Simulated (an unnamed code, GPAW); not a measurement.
**Energy-loss spectra of Ca3GeS (model structure) at finite momentum**

Aim: the loss function of Ca3GeS (model structure) against energy and momentum transfer, as electron energy-loss or inelastic X-ray scattering sees it. The structure is a model built here, which may or may not match a known phase. It was built so: All O replaced by S and Sn replaced by Ge in the Pm-3m structure of Ca3SnO. The cell is first relaxed with the unnamed code.

Program: GPAW 26.7.0. Level of theory: DFT, PBE, plane-wave PAW (GPAW data sets), scalar-relativistic, RPA, finite momentum transfer. Results are calculated unless marked as measured.

This is a report of a sequence of runs, with most program output left out.

## Step 1: Starting point

The structure is cubic, space group Pm-3m (No. 221). Conventional cell: a = 4.953 Å, b = 4.953 Å, c = 4.953 Å, α = 90.00°, β = 90.00°, γ = 90.00°. Nearest to Ge lie 12 Ca at 3.50 Å. Ca has 2 S at 2.48 Å nearest. S has 6 Ca at 2.48 Å nearest. All O replaced by S and Sn replaced by Ge in the Pm-3m structure of Ca3SnO. Farther neighbours and most contacts between anions are not listed.

## Step 2: Relaxation

Spectra hang on bond lengths, so the cell is first brought to its minimum.

This step: DFT, PBE, plane-wave PAW, default files, scalar-relativistic, relaxation (unnamed code).

Contents of input.yaml:

```yaml
crystal:
  lattice:
    - [4.95270668, 0.0, 0.0]
    - [0.0, 4.95270668, 0.0]
    - [0.0, 0.0, 4.95270668]
  atoms:
    - { symbol: Ge, position: [0.0, 0.0, 0.0] }
    - { symbol: Ca, position: [0.5, 0.5, 0.0] }
    - { symbol: Ca, position: [0.5, 0.0, 0.5] }
    - { symbol: Ca, position: [0.0, 0.5, 0.5] }
    - { symbol: S, position: [0.5, 0.5, 0.5] }
kpoints:
  mp_grid: { grid: [5, 5, 5] }
scf:
  occupations: { method: fermi_dirac, width: 0.05 }
hamiltonian:
  xc: pbe
output:
  forces: true
  stress: true
relax:
  f_tol: 0.02
  max_steps: 50
  cell: {}
```

Command:

```
$ dft run input.yaml --threads 1 --pin off --max-ram 4096MiB --backend cpu --events-out ev --progress --plain --runs-dir out
```

It took 16 s on 1 thread of Arm Neoverse V2, shared host; peak memory 0.39 GiB.

Relaxation path:

| step | energy less that of the first step (eV) | largest force component (eV/Å) | pressure (GPa) | volume (Å³) |
| --- | --- | --- | --- | --- |
| 1 | 0.0000 | 0.0000 | 10.02 | 121.49 |
| 2 | -0.6085 | 0.0000 | 1.45 | 140.10 |
| 3 | -0.6286 | 0.0000 | 0.34 | 143.81 |
| 4 | -0.6299 | 0.0000 | 0.02 | 144.98 |
| 5* | -0.6327 | 0.0000 | 0.06 | 144.98 |
| 6 | -0.6327 | 0.0000 | 0.00 | 145.20 |
| 7* | -0.6328 | 0.0000 | 0.00 | 145.20 |

Relaxation steps marked * repeat the geometry before them on a plane-wave basis chosen anew for their cell, so energy and pressure can jump there.

Forces are held to the 48 operations that the run works with; a distortion that breaks them can't arise in this run.

| conventional cell, symmetrised | before | after | change |
| --- | --- | --- | --- |
| a (Å) | 4.953 | 5.256 | +6.1 % |
| b (Å) | 4.953 | 5.256 | +6.1 % |
| c (Å) | 4.953 | 5.256 | +6.1 % |
| volume (Å³/atom) | 24.30 | 29.04 | +19.5 % |

The relaxed structure:

```xyz
5
Lattice="5.2560 0.0000 0.0000 0.0000 5.2560 0.0000 0.0000 0.0000 5.2560" Properties=species:S:1:pos:R:3 pbc="T T T"
Ge    0.0000    0.0000    0.0000
Ca    2.6280    2.6280    0.0000
Ca    2.6280    0.0000    2.6280
Ca    0.0000    2.6280    2.6280
S     2.6280    2.6280    2.6280
```

The relaxation ends with a pressure of 0.00 GPa.

## Step 3: Ground state

The self-consistent density comes first; it also tells whether there is a gap, which decides the occupations and the need for a Drude term.

This step: DFT, PBE, plane-wave PAW (GPAW data sets), scalar-relativistic, ground state (GPAW 26.7.0).

Contents of gs.py:

```python
from ase import Atoms
from ase.dft.bandgap import bandgap
from gpaw import GPAW, PW, FermiDirac

atoms = Atoms(['Ge', 'Ca', 'Ca', 'Ca', 'S'],
              cell=[[5.256027660200, 0.000000000000, 0.000000000000],
                    [0.000000000000, 5.256027660200, 0.000000000000],
                    [0.000000000000, 0.000000000000, 5.256027660200]],
              scaled_positions=[[1.000000000000, 1.000000000000, 1.000000000000],
                                [0.500000000000, 0.500000000000, 0.000000000000],
                                [0.500000000000, 1.000000000000, 0.500000000000],
                                [1.000000000000, 0.500000000000, 0.500000000000],
                                [0.500000000000, 0.500000000000, 0.500000000000]],
              pbc=[True, True, True])
atoms.calc = GPAW(mode=PW(500), xc='PBE', kpts={'size': (4, 4, 4), 'gamma': True},
                  occupations=FermiDirac(0.05), maxiter=150, txt='gs.txt')
print('energy (eV)', atoms.get_potential_energy())
print('Fermi level (eV)', atoms.calc.get_fermi_level())
print('valence electrons', atoms.calc.get_number_of_electrons())
print('gap (eV)', bandgap(atoms.calc, output=None)[0])
print('direct gap (eV)', bandgap(atoms.calc, direct=True, output=None)[0])
atoms.calc.write('gs.gpw')
```

Command:

```
$ OMP_NUM_THREADS=1 python gs.py
```

Read-outs, printed or worked out from the files:

* energy: -19.35 eV
* Fermi energy: 5.164 eV
* electrons: 40

There are states at the Fermi level within the smearing, so the occupations stay smeared.

## Step 4: Bands for the response

The response needs many more empty bands than the density does.

This step: DFT, PBE, plane-wave PAW (GPAW data sets), scalar-relativistic, bands at fixed density (GPAW 26.7.0).

Contents of nscf.py:

```python
from ase.dft.bandgap import bandgap
from gpaw import GPAW, FermiDirac

calc = GPAW('gs.gpw').fixed_density(kpts={'size': (6, 6, 6), 'gamma': True}, nbands=73, convergence={'bands': 67},
                                    occupations=FermiDirac(0.05), txt='nscf.txt')
print('gap (eV)', bandgap(calc, output=None)[0])
print('direct gap (eV)', bandgap(calc, direct=True, output=None)[0])
print('top band over the Fermi level (eV)', min(calc.get_eigenvalues(kpt=k)[66] for k in range(len(calc.get_ibz_k_points()))) - calc.get_fermi_level())
calc.write('full.gpw', mode='all')
```

Command:

```
$ OMP_NUM_THREADS=1 python nscf.py
```

## Step 5: Loss at finite momentum

At finite momentum transfer the loss function −Im 1/ε shows plasmons and single-particle transitions.

This step: DFT, PBE, plane-wave PAW (GPAW data sets), scalar-relativistic, RPA, finite momentum transfer (GPAW 26.7.0).

Contents of eels.py:

```python
import numpy as np
from gpaw.response.df import DielectricFunction

df = DielectricFunction('full.gpw', frequencies={'type': 'nonlinear', 'domega0': 0.03, 'omega2': 8},
                        ecut=80,
                        eta=0.1,
                        nbands=67,
                        txt='df.txt')
for i, q_c in enumerate([[0.1666666667, 0.0000000000, 0.0000000000], [0.3333333333, 0.0000000000, 0.0000000000], [0.5000000000, 0.0000000000, 0.0000000000]]):
    df.get_eels_spectrum(xc='RPA', q_c=np.array(q_c), filename=f'eels_{i}.csv')
```

Command:

```
$ OMP_NUM_THREADS=1 python eels.py
```

Numbers from this step:

```
centre of weight of the strongest loss peak in the window : 12.39 eV
```

The loss function −Im 1/ε(q,E) has structure finer than the step of the table below, so its rows give means over 0.5 eV, whole bins alone (the curve runs from 0 to 17.0 eV). Peaks (eV: height): q = 0.20 Å⁻¹ 10.17: 1.23, 12.42: 2.69; q = 0.40 Å⁻¹ 11.63: 1.72, 12.67: 1.86; q = 0.60 Å⁻¹ 10.24: 0.874, 11.56: 1.27, 12.50: 1.60, 14.31: 1.21.

The momentum lies along (1.00, 0.00, 0.00); shown as far as the bands summed reach, 17 eV; sum at mesh points, not converged in k. Loss function −Im 1/ε(q,E) against energy loss; means over each step:

| energy loss (eV) | q = 0.20 Å⁻¹ | q = 0.40 Å⁻¹ | q = 0.60 Å⁻¹ |
| --- | --- | --- | --- |
| 0.5 | 0.0141 | 0.00699 | 0.00376 |
| 1.0 | 0.0315 | 0.0235 | 0.0194 |
| 1.5 | 0.0425 | 0.0399 | 0.0349 |
| 2.0 | 0.0696 | 0.0570 | 0.0624 |
| 2.5 | 0.0859 | 0.0716 | 0.0785 |
| 3.0 | 0.115 | 0.115 | 0.105 |
| 3.5 | 0.141 | 0.141 | 0.142 |
| 4.0 | 0.205 | 0.171 | 0.151 |
| 4.5 | 0.250 | 0.188 | 0.153 |
| 5.0 | 0.229 | 0.210 | 0.167 |
| 5.5 | 0.301 | 0.266 | 0.246 |
| 6.0 | 0.469 | 0.424 | 0.390 |
| 6.5 | 0.565 | 0.555 | 0.458 |
| 7.0 | 0.531 | 0.444 | 0.458 |
| 7.5 | 0.484 | 0.561 | 0.481 |
| 8.0 | 0.443 | 0.515 | 0.516 |
| 8.5 | 0.523 | 0.571 | 0.584 |
| 9.0 | 0.573 | 0.619 | 0.582 |
| 9.5 | 0.727 | 0.782 | 0.658 |
| 10.0 | 0.969 | 0.767 | 0.797 |
| 10.5 | 0.914 | 0.747 | 0.777 |
| 11.0 | 0.940 | 0.937 | 0.864 |
| 11.5 | 1.38 | 1.50 | 1.17 |
| 12.0 | 1.86 | 1.50 | 1.08 |
| 12.5 | 2.30 | 1.72 | 1.43 |
| 13.0 | 1.62 | 1.32 | 1.13 |
| 13.5 | 1.11 | 1.22 | 1.12 |
| 14.0 | 1.09 | 1.17 | 0.979 |
| 14.5 | 1.03 | 1.03 | 1.05 |
| 15.0 | 0.800 | 0.822 | 0.793 |
| 15.5 | 0.640 | 0.667 | 0.656 |
| 16.0 | 0.527 | 0.556 | 0.695 |
| 16.5 | 0.484 | 0.548 | 0.671 |

## Step 6: Loss with ALDA

ALDA on top of RPA lets exchange and correlation respond too.

This step: DFT, PBE, plane-wave PAW (GPAW data sets), scalar-relativistic, linear-response TDDFT with the ALDA kernel, finite momentum transfer (GPAW 26.7.0).

Contents of eels.py:

```python
import numpy as np
from gpaw.response.df import DielectricFunction

df = DielectricFunction('full.gpw', frequencies={'type': 'nonlinear', 'domega0': 0.03, 'omega2': 8},
                        ecut=80,
                        eta=0.1,
                        nbands=67,
                        txt='df.txt')
for i, q_c in enumerate([[0.3333333333, 0.0000000000, 0.0000000000], [0.5000000000, 0.0000000000, 0.0000000000]]):
    df.get_eels_spectrum(xc='ALDA', q_c=np.array(q_c), filename=f'eels_{i}.csv')
```

Command:

```
$ OMP_NUM_THREADS=1 python eels.py
```

Read-outs, printed or worked out from the files:

- centre of weight of the strongest loss peak in the window: 12.45 eV

The loss function −Im 1/ε(q,E) has structure finer than the step of the table below, so its rows give means over 0.5 eV, whole bins alone (the curve runs from 0 to 17.0 eV). Peaks (eV: height): q = 0.40 Å⁻¹ 11.63: 1.78, 12.67: 1.85; q = 0.60 Å⁻¹ 10.17: 0.981, 11.48: 1.28, 12.42: 1.66, 14.22: 1.22.

The momentum lies along (1.00, 0.00, 0.00); shown as far as the bands summed reach, 17 eV; sum at mesh points, not converged in k. Loss function −Im 1/ε(q,E) against energy loss; means over each step:

| energy loss (eV) | q = 0.40 Å⁻¹ | q = 0.60 Å⁻¹ |
| --- | --- | --- |
| 0.5 | 0.00672 | 0.00384 |
| 1.0 | 0.0221 | 0.0192 |
| 1.5 | 0.0379 | 0.0356 |
| 2.0 | 0.0556 | 0.0641 |
| 2.5 | 0.0699 | 0.0817 |
| 3.0 | 0.116 | 0.112 |
| 3.5 | 0.142 | 0.156 |
| 4.0 | 0.173 | 0.160 |
| 4.5 | 0.194 | 0.166 |
| 5.0 | 0.216 | 0.185 |
| 5.5 | 0.282 | 0.274 |
| 6.0 | 0.447 | 0.434 |
| 6.5 | 0.562 | 0.501 |
| 7.0 | 0.460 | 0.490 |
| 7.5 | 0.569 | 0.530 |
| 8.0 | 0.524 | 0.554 |
| 8.5 | 0.572 | 0.621 |
| 9.0 | 0.615 | 0.600 |
| 9.5 | 0.782 | 0.694 |
| 10.0 | 0.775 | 0.884 |
| 10.5 | 0.799 | 0.817 |
| 11.0 | 1.04 | 0.933 |
| 11.5 | 1.56 | 1.18 |
| 12.0 | 1.55 | 1.12 |
| 12.5 | 1.77 | 1.49 |
| 13.0 | 1.34 | 1.18 |
| 13.5 | 1.25 | 1.14 |
| 14.0 | 1.18 | 1.03 |
| 14.5 | 0.949 | 0.992 |
| 15.0 | 0.743 | 0.743 |
| 15.5 | 0.652 | 0.652 |
| 16.0 | 0.577 | 0.731 |
| 16.5 | 0.547 | 0.650 |

## Step 7: Summary of results

```
centre of weight of the strongest loss peak in the window (loss at finite momentum, q = 0.20 per Å) : 12.4 eV
centre of weight of the strongest loss peak in the window (loss with ALDA, q = 0.40 per Å)          : 12.5 eV
```

What this shows: At q = 0.20 Å⁻¹ the loss function has distinct maxima near 6.4 eV, 10.2 eV, 12.4 eV and 14.3 eV. Loss at finite momentum: the centre of weight of the main loss peak, taken over the points above half height, moves from 12.4 eV at q = 0.20 Å⁻¹ to 12.7 eV at 0.60 Å⁻¹. Heights and fine structure depend on the k-mesh and the broadening typed. The window ends at 17 eV, and stronger loss can lie above it. 

[Machine, clock and banner lines and Python warnings are left out of the logs.]

[Logs are printed without paths, hosts, clocks, repeated set-up lines and the standing remarks that a program may print on its own settings, such as how far it seeks lower states.]

[Hosts, paths, dates, database ids (printed as entryN), source tags and the programs' standing remarks are cut or masked in the printed files.]
